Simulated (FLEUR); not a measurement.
Computed results, one entry a study.

```
! title: Collinear magnetic orders of Mn3GaC with FLEUR
! method: PBE; all-electron FLAPW, Dirac cores, scalar-relativistic bands
! program: FLEUR MaX-R8.1
! settings of one run: kmax 4.4 1/bohr, gmax 13.2 1/bohr, muffin tin radii Mn: 2.29, Ga: 2.78, C: 1.3 bohr, lmax Mn: [8, 6], Ga: [10, 8], C: [6, 4], hist occupations, smearing width 0.05 eV, mixer Anderson, mixing 0.05, max iterations 90, stop 2.00e-5 me/bohr³, collinear spin, 8×8×8 k-mesh, mesh matched on, starting moments 3.5 3.5 3.5 0 0 μB
! cost: 4 runs, 18 min in all on 2 MPI ranks of Arm Neoverse V1, shared host (the runs of this entry)
! notes: The run is spin-polarised, with a total moment of 5.74 μB a cell. This is the lowest of 3 finished starts, no proof of the ground state.
! lowest state found: ferromagnetic (initial ferro +++)
! largest site spin moment: 2.00 μB
! next finished state: ferrimagnetic, 16.8 meV a seeded atom higher
! energy gained by spin polarisation: 218 meV a seeded atom
CELL_PARAMETERS angstrom
3.89600 0.00000 0.00000
0.00000 3.89600 0.00000
0.00000 0.00000 3.89600
ATOMIC_POSITIONS crystal
Mn 0.00000 0.50000 0.50000
Mn 0.50000 0.00000 0.50000
Mn 0.50000 0.50000 0.00000
Ga 0.00000 0.00000 0.00000
C 0.50000 0.50000 0.50000
```

[Logs and program files are shortened in this print: banners, set-up blocks, solver, clock and traceback lines can be left out without a mark of their own.]

[Logs are printed without paths, hosts, clocks, repeated set-up lines and the standing remarks that a program may print on its own settings, such as how far it seeks lower states.]

[Hosts, paths, dates, database ids (printed as entryN), source tags and the programs' standing remarks are cut or masked in the printed files.]

[Where a cell is said to come from a database of computed structures, the database is the Materials Project.]
